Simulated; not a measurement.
```
NaB (Fm-3m): from the cell to its phonons
1.0
     0.00000    2.65119    2.65119
     2.65119    0.00000    2.65119
     2.65119    2.65119    0.00000
Na B
1 1
Direct
  0.00000 0.00000 0.00000
  0.50000 0.50000 0.50000
# method: DFT PBEsol, scalar-relativistic, plane waves, PAW; PAW set soft_1
# program: unnamed code
# settings of one run: cutoff 420 eV, 16×16×16 k-mesh, 4×4×4 q-mesh, Methfessel-Paxton occupations, smearing width 0.2 eV, PAW set soft 1
# cost: 2 runs, 3.9 min in all on 4 threads of Arm Neoverse V2, shared host (the runs of this entry)
# notes: The program’s warnings: eigensolver not converged and vibrations at or below zero. With no gap, or one that is small against the smearing, the frequencies hang on the k mesh and the smearing, most of all near Kohn anomalies. The PAW files were made for PBE and serve the other functionals too. A phonon run warned that its eigensolver left some bands unconverged in a pass. These are harmonic frequencies at zero temperature: anharmonic shifts, linewidths and thermal expansion are left out.
# space group (within 0.01 Å): Fm-3m
# volume per atom: 18.6 Å³
# electronic character: no gap on this mesh
# highest optical mode at the zone centre (no LO-TO term): 306 cm⁻¹
# lowest optical zone-centre mode: 306 cm⁻¹
# lowest mode on the q mesh (acoustic modes at Γ apart): -210 cm⁻¹
# highest frequency on the path or at a solved wavevector: 306 cm⁻¹
# imaginary modes on the 4×4×4 q mesh: yes
```

[Logs are printed without paths, hosts, clocks, repeated set-up lines and the standing remarks that a program may print on its own settings, such as how far it seeks lower states.]

[Hosts, paths, dates, database ids (printed as entryN), source tags and the programs' standing remarks are cut or masked in the printed files.]
